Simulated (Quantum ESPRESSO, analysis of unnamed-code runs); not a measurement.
**Vibrations at H_i in MgB2C2 (Pnnm) from displaced atoms (Quantum ESPRESSO)**

The cell holds 61 atoms: 12 Mg, 24 B, 24 C and 1 H. Cell: a = 8.525 Å, b = 8.525 Å, c = 8.298 Å, α = 90.0°, β = 90.0°, γ = 65.6°. It derives from MgB2C2. Nearest the centre at fractional (0.369, 0.816, 0.500): C34 at 1.02 Å, H61 at 1.16 Å, B49 at 1.49 Å, B29 at 1.49 Å, C59 at 2.00 Å, C39 at 2.00 Å, B27 at 2.12 Å, Mg22 at 2.33 Å. The cell carries charge +1.

```yaml
method: Quantum ESPRESSO plane-wave DFT, PBEsol, GBRV 1.5 PBEsol potentials; relaxation of all atoms of a defect supercell at fixed charge in a uniform background (and 2 further levels or steps)
program: Quantum ESPRESSO 7.5 and analysis of the unnamed code runs 0.2.0
settings_of_one_run: cutoff 612.256 eV, 152 bands, valence H: 1.0, Mg: 10.0, C: 4.0, B: 3.0 e, potential kinds H: us, Mg: us, C: us, B: us
cost: 25 runs, 17 min in all on 4 MPI ranks of Arm Neoverse V1, shared host (the runs of this entry)
notes: The cell carries charge +1 in a uniform background. Limits: harmonic modes at zero temperature, one cell at the zone centre, and PBEsol’s own bond lengths, which move frequencies by a few per cent; hydrogen in a bridge or a short hydrogen bond is strongly anharmonic, and modes on the outer displaced atoms depend on the cut.
atoms_displaced: 4
highest_modes: 2498, 1035, 1009, 937 cm⁻¹
highest_mode_lies_on: H61, share 0.93
```

The highest mode lies at 2498 cm⁻¹, with a share of 0.93 on H61. In the relaxed cell the nearest neighbours of H61 are C34 at 1.16 Å, B29 at 1.98 Å and B49 at 1.99 Å.

[Logs are printed without paths, hosts, clocks, repeated set-up lines and the standing remarks that a program may print on its own settings, such as how far it seeks lower states.]

[Hosts, paths, dates, database ids (printed as entryN), source tags and the programs' standing remarks are cut or masked in the printed files.]
